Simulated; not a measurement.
# Ru_Mg (+1) in a 54-atom cell of MgO (Fm-3m), part 2 of 2

One charge state (+1) of a substitutional impurity in MgO (Fm-3m), run in a cell of 54 host atoms with 1 Mg taken out and 1 Ru put in.

Plane-wave PAW DFT, r2SCAN; relaxation and single points of a defect supercell at fixed charge in a uniform background.

So far: Starting point; Relaxation, r2SCAN.

## Step 2: Relaxation, r2SCAN (continued)

Level of this step: plane-wave PAW DFT, r2SCAN; relaxation of all atoms of a defect supercell at fixed charge in a uniform background; PAW set soft_1.

The steps of the relaxation:

```
step  energy less that of the first step (eV)  largest force component (eV/Å)
   1                                   0.0000                          1.8966
   2                                  -1.0164                          0.7629
   3                                  -1.2995                          0.3288
   4                                  -1.3981                          0.2989
   5                                  -1.4531                          0.2970
   6                                  -1.4809                          0.2146
   7                                  -1.5024                          0.0753
   8                                  -1.5053                          0.0622
   9                                  -1.4957                          0.1089
  10                                  -1.5050                          0.0752
  11                                  -1.5058                          0.0421
  12                                  -1.5065                          0.0181
  13                                  -1.5065                          0.0181
```

Relaxation steps 9, 10 were tried and not accepted.

The atoms that moved most (Å, from the sites as typed, ahead of the random displacement, the mean shift of all atoms taken out):

```
atom      dx      dy      dz  length
 O34   0.163   0.000   0.001   0.163
 O44  -0.163   0.000  -0.001   0.163
 O46  -0.004  -0.119  -0.005   0.119
 O32   0.004   0.118   0.005   0.119
 Mg9  -0.065  -0.010  -0.001   0.065
Mg53   0.064  -0.009   0.000   0.065
Mg21   0.064   0.009   0.001   0.065
Mg49  -0.064   0.010   0.000   0.065
```

The largest force component ends at 0.0181 eV/Å, within the tolerance of 0.02 eV/Å. The energy fell by 1.51 eV, counted from the randomly displaced start.

Neighbours of Ru51 at the end:

```
atom  distance (Å)
 O46         1.985
 O32         1.985
 O50         2.132
 O28         2.133
 O44         2.267
 O34         2.267
Mg39         2.999
Mg45         2.999
Mg13         2.999
Mg35         3.000
Mg37         3.012
Mg33         3.012
Mg15         3.012
Mg47         3.013
Mg49         3.014
Mg21         3.014
```

## Step 3: Single point on the relaxed structure

Defect states can disperse in a cell of this size, so the energy is taken again at a 2×2×2 shifted mesh, on the relaxed structure. This run also reports how far each state near the gap is spread, and the spin density at the nuclei.

The sampling is now a 2×2×2 shifted mesh.

File qp1_M3.point/input.yaml:

```yaml
crystal:
  checkpoint: "../qp1_M3.relax.run"
  host: checkpoint
total_charge: 1
basis:
  ecutwfc: 500
  xc_grid: 2
hamiltonian:
  xc: r2scan
  pseudopotentials: { kind: paw, paw: { folder: soft_1 } }
kpoints:
  mp_grid: { grid: [2, 2, 2], shift: [0.5, 0.5, 0.5] }
magnetization:
  spin_polarized: true
  initial_magnetization: 3
  spin_locking: { lock_magnetization: hard }
scf:
  occupations: { method: fermi_dirac, width: 0.01 }
  max_iter: 80
output:
  forces: true
  eigenvalues: true
  charged_corrections:
    epsilon: 3.24
    static_epsilon: 10.37
    defect_position: [0.666667, 0.666667, 0.333333]
  eigenstates: { localisation: true }
  populations: true
  efg: {}
checkpoint:
  read: "../qp1_M3.relax.run"
  write: "../qp1_M3.point.run"
  compress: false
  write_wavefunctions: false
  write_every: 100000
```

Run with:

```console
$ dft run input.yaml --threads 4 --pin off --max-ram 15073MiB --backend cpu --events-out ev --progress --plain --runs-dir out
```

Numbers of over 12 decimals in the logs are rounded to 6 here.

Output:

```text
[...]
crystal.checkpoint: the structure is that of <dir>, a `relax` run, at its step 13: its result, under r2scan at a charge of 1 e; 54 atoms read, 1 with a starting moment; crystal.structure_sha256 for this input is
Ru: output.efg is read without spin–orbit coupling, which moves field gradients at and beside such atoms by some per cent and up to a factor of two; PAW files take it under magnetization.noncollinear and magnetization.spin_orbit
[...]
Crystal: 54 atoms, lattice volume = 502.776 Å³
Basis set: ecut = 500 eV, 12675 PW (Γ), exchange–correlation on 144×144×144 points (8 copies of the dense FFT grid, shifted against one another)
Bands: 274, of which v1, the nominal top of the filled ones, is band 219 counted from 1 (218 counted from 0)
Symmetry: 1 space group operations
[...]
k-points: 4 of 8 (time reversal used)
[...]
Stability of the state it starts from, as read at its close in the collinear treatment: not read, because the mixer in use, unlike msr1, does not test its closes by its own steps (another_mixer); its run was given moments
Starting moments: Σ|m| = 3 μB on 1 of 54 sites; this step starts from the density that it was given
[...]
SCF iter  10: F=-71422.792341 eV  HF=-71422.792341 eV  |F-HF|=1.59e-8  |Δ(HF+E_count)|=   2.72e-8  Δρ=2.89e-6 (↑2.81e-6 ↓2.89e-6)  dr2=7.15e-8  dr2_τ=1.49e-9  dr2_m=9.84e-10  M=3.000 μB ∫|m|=3.144 μB  ethr=2.29e-11  ⟨swp⟩=3.8  Hψ=8274  notcnv=0
SCF 1 converged in 10 iterations: F = -71422.792341 eV  dr2 = 7.15e-8
[...]
this state was not tested for a lower state beside it, because the mixer in use, unlike msr1, does not test its closes by its own steps (another_mixer; see scf.mixing.algorithm and scf.lower_state_search)
SCF converged after 10 iterations
Magnetization: 3.0000 μB (220.0000 up, 217.0000 down)
Absolute magnetization: 3.1431 μB (∫|ρ↑−ρ↓|, with the PAW one-centre terms)
[...]
Per-site moments (μB) at R_I (Å): [(0.00087393, 0.857879), (0.00292959, 0.853117), (-2.201496721645843e-5, 0.866925), [... 51 left out ...]
Free energy (F): -71422.792341 eV
[...]
Internal energy: -71422.792341 eV  (E = F + TS)
E sigma→0 (E₀):  -71422.792341 eV
Fermi energy:    10.837404 (↑ 11.479115, ↓ 10.378999) eV
[...]
--- Forces (eV/Å), atoms counted from 1 ---
  atom   1  Mg    -0.00002442    -0.00261732    -0.01372443
  atom   2  O      0.00235693     0.00509232     0.00115661
  [... 25 atoms left out ...]
  atom  28  O     -0.00080283    -0.03517202    -0.01909607
  [... 3 atoms left out ...]
  atom  32  O     -0.02853113    -0.07904377    -0.04728842
  [... 1 atom left out ...]
  atom  34  O     -0.01891457     0.00934249    -0.00892308
  atom  35  Mg    -0.01412306    -0.00180489     0.00857604
  [... 3 atoms left out ...]
  atom  39  Mg    -0.00483015    -0.00248420     0.00142262
  [... 4 atoms left out ...]
  atom  44  O      0.01401321    -0.00670942     0.01053117
  atom  45  Mg     0.00714598     0.00288049    -0.00188420
  atom  46  O      0.02718185     0.08438559     0.04636391
  [... 3 atoms left out ...]
  atom  50  O     -0.00255265     0.03653228     0.03047802
  atom  51  Ru     0.00325311     0.00044402    -0.00831503
  [... 3 atoms left out ...]
  max |Σ_I F_I| component: 3.02e-2 eV/Å
--- PAW observables at the nuclei: V_zz in 10²¹ V/m², potentials from the cell's mean, atoms counted from 1 ---
  [... 54 lines on atoms farther from the defect left out ...]
  atom  28  O  V_zz =    +4.857097   η = 0.5101   by run symmetry: allowed
            electrostatic potential = -624.169145 V   contact ρ = 2154.076302 e/Å³   contact ρ_s (e/Å³): all electrons +0.338887, valence +0.406347
  [... 6 lines on atoms farther from the defect left out ...]
  atom  32  O  V_zz =    +4.575535   η = 0.0770   by run symmetry: allowed
[...]
atom  34  O  V_zz =    -1.722002   η = 0.9560   by run symmetry: allowed
[...]
atom  35  Mg V_zz =    +0.409596   η = 0.0534   by run symmetry: allowed
[...]
atom  39  Mg V_zz =    +0.432645   η = 0.0097   by run symmetry: allowed
[...]
atom  44  O  V_zz =    -1.721954   η = 0.9568   by run symmetry: allowed
[...]
atom  45  Mg V_zz =    +0.434461   η = 0.0142   by run symmetry: allowed
[...]
atom  46  O  V_zz =    +4.576658   η = 0.0771   by run symmetry: allowed
[...]
atom  50  O  V_zz =    +4.861126   η = 0.5105   by run symmetry: allowed
[...]
atom  51  Ru V_zz =   +26.012036   η = 0.4197   by run symmetry: allowed
[...]
--- Charged-cell corrections in eV (Makov–Payne, q = +1.000 e, ε = 3.240 of the electrons, 10.370 with the ions) ---
[...]
E_corr1          = +0.807157  (monopole, q²α_M/2εL)
  F Makov-Payne    = n/a  (the rows are of the electrons' constant alone; dft place-levels tells what screens the charge)
[...]
--- Band table (eV; the first three rows and the last of 8) ---
[...]
[... further k-points left out ...]
--- Löwdin populations: 54 sites ---
  site symbol       q [e]    m [muB]
     0     Mg      8.4306     0.0009
     1      O      7.4197     0.0027
  [... 25 atoms left out ...]
    27      O      7.2632     0.0521
  [... 3 atoms left out ...]
    31      O      7.1577     0.1241
  [... 1 atom left out ...]
    33      O      7.3314     0.1245
    34     Mg      8.4296    -0.0008
  [... 3 atoms left out ...]
    38     Mg      8.4295    -0.0008
  [... 4 atoms left out ...]
    43      O      7.3314     0.1245
    44     Mg      8.4295    -0.0008
    45      O      7.1576     0.1241
  [... 3 atoms left out ...]
    49      O      7.2630     0.0522
    50     Ru     14.8970     2.3471
  [... 3 atoms left out ...]
  spilling = 0.008230 (of n_electrons = 437.000000)
```

The job ended after 2.2 min (4 threads of Arm Neoverse V2, shared host; peak memory 4 GiB; 8.6 min of CPU time).

The column dr2 measures how far the density is from self-consistency, as an energy; F and HF (Harris–Foulkes) agree once it is small.

Under r2SCAN at a 2×2×2 shifted mesh the largest force component on this structure is 0.08 eV/Å.

States next to the filling edge at the first k-point, on the run's own zero (eigenstates.tsv). The participation number counts the atoms that a state is spread over, of 54; bands count from 0.

```
spin  band  energy (eV)  occupation  participation  largest share on  share
down   211        7.626        1.00           27.2               O22   0.06
down   212        7.699        1.00           24.9               O42   0.06
down   213        7.735        1.00           23.7               O12   0.06
down   214        8.002        1.00           28.4               O12   0.05
down   215        8.014        1.00           26.9               O22   0.05
down   216        9.856        1.00            2.0              Ru51   0.70
down   217       10.841        0.00            1.9              Ru51   0.71
down   218       10.846        0.00            1.9              Ru51   0.72
down   219       12.991        0.00            2.8              Ru51   0.58
down   220       13.442        0.00            2.2              Ru51   0.67
down   221       14.233        0.00           52.5              Ru51   0.03
  up   214        7.971        1.00           27.4               O24   0.05
  up   215        7.992        1.00           26.2               O22   0.05
  up   216        8.332        1.00            3.7              Ru51   0.49
  up   217        8.384        1.00            3.8              Ru51   0.48
  up   218        9.051        1.00            2.3              Ru51   0.64
  up   219       10.837        1.00            2.9              Ru51   0.55
  up   220       12.213        0.00            3.0              Ru51   0.55
  up   221       14.146        0.00           52.7               O46   0.03
  up   222       16.069        0.00           51.1               O46   0.03
  up   223       16.737        0.00           49.9                O6   0.03
  up   224       16.776        0.00           41.5               O32   0.06
```

Under r2SCAN at the first k-point of a 2×2×2 shifted mesh, the highest filled state is spin up, spread over 3 of 54 atoms, and the lowest empty one, 0.00 eV above it, is spin down, spread over 2 of 54 atoms.

Valence electrons by atom (Löwdin), nearest atoms first, with the excess over far atoms of the same element, which can also hold differences between inequivalent host sites (the log counts sites from 0):

```
atom  distance from the centre (Å)  electrons  excess
Ru51                          0.01     14.897       -
 O32                          1.98      7.158  -0.262
 O46                          1.99      7.158  -0.263
 O28                          2.13      7.263  -0.157
 O50                          2.14      7.263  -0.157
 O34                          2.26      7.331  -0.089
 O44                          2.27      7.331  -0.089
Mg35                          2.99      8.430  -0.003
```

The largest moments in the atoms' spheres: Ru51 1.78, O44 0.11, O34 0.11, O46 0.11, O32 0.11, O50 0.04 μB.

Isotropic hyperfine couplings from the contact spin densities (Fermi contact term with core polarisation, no dipolar part), the largest:

```
atom  isotope  distance from the centre (Å)  contact spin density (e/Å³)  A (MHz)
Ru51    101Ru                          0.01                        -7.46     84.9
 O44      17O                          2.27                         1.03    -30.8
 O34      17O                          2.26                         1.03    -30.8
 O50      17O                          2.14                        0.339    -10.2
 O28      17O                          2.13                        0.339    -10.1
 O32      17O                          1.98                        0.224     -6.7
 O46      17O                          1.99                        0.224     -6.7
Mg23     25Mg                          4.26                        0.134     -1.8
 Mg7     25Mg                          4.26                        0.134     -1.8
  O2      17O                          4.66                       0.0219     -0.7
```

From the caveats of place-levels on the r2SCAN run of this state at a 2×2×2 shifted mesh, each cut to its opening words:

- charge +1 (3 μB): its alignment with the host at atomic sites is doubtful: the cell is too small to show whether the defect's potential has decayed: take a larger one
- charge +1 (3 μB): flagged: stability check not made

## Step 4: What came out

* charge: +1
* total moment: 3.00 μB, locked in the input
* energy over the lowest state of this charge, uncorrected: 1.36 eV
* energy gained in the first finished relaxation of this state as set up: 1.51 eV, from the randomly displaced start
* largest displacement from the ideal sites: 0.16 Å
* neighbours of Ru51: O 1.99, O 1.99, O 2.13, O 2.13, O 2.27, O 2.27 Å
* correction by place-levels, image charge and alignment (r2SCAN): 0.64 eV
* move of Ru51 off its site: 0.00 Å
* highest filled state at the first k-point: spin up, spread over 3 of 54 atoms
* lowest empty state at the first k-point: 0.00 eV above it, spin down, spread over 2 of 54 atoms
* largest moment in an atom's sphere: 1.78 μB on Ru51
* largest contact hyperfine coupling: 85 MHz (101Ru, Ru51)

At charge +1 the cell relaxes by 1.51 eV from its start (a figure that depends in part on that start) in its first finished relaxation; after the last one (r2SCAN) atoms stand up to 0.16 Å from the ideal sites; at the first k-point the highest filled state is spread over 3 of 54 atoms and the lowest empty one lies 0.00 eV above it. place-levels (r2SCAN) holds charge +1 at 1 μB (lowest), 3 μB (1.38 eV over the lowest) and 5 μB (2.35 eV over the lowest), and puts (+2/+1) at 1.13 eV and (+1/0) at 2.33 eV above the valence top, with a gap of 5.68 eV. Another run of this charge, with another spin or start, lies 1.36 eV lower under r2SCAN at a 2×2×2 shifted mesh, so this is not the ground state. The energy fell by 1.507 eV from the randomly displaced start; against the sites as typed, O34 ends farthest off, by 0.16 Å, once the mean shift is taken out. Keep in mind: the images are only 8.9 Å apart; r2SCAN makes the gap too small and tends to spread out bound carriers; spin–orbit coupling, which can matter with heavy atoms, is left out.

[Logs are printed without paths, hosts, clocks, repeated set-up lines and the standing remarks that a program may print on its own settings, such as how far it seeks lower states.]

[Hosts, paths, dates, database ids (printed as entryN), source tags and the programs' standing remarks are cut or masked in the printed files.]

[A defect's name tells the site on which it was built; relaxed atoms can leave that site.]

[For some hosts the program warned that the k-mesh of the response run may be too coarse for force constants and the static dielectric constant; such warnings are not shown here.]
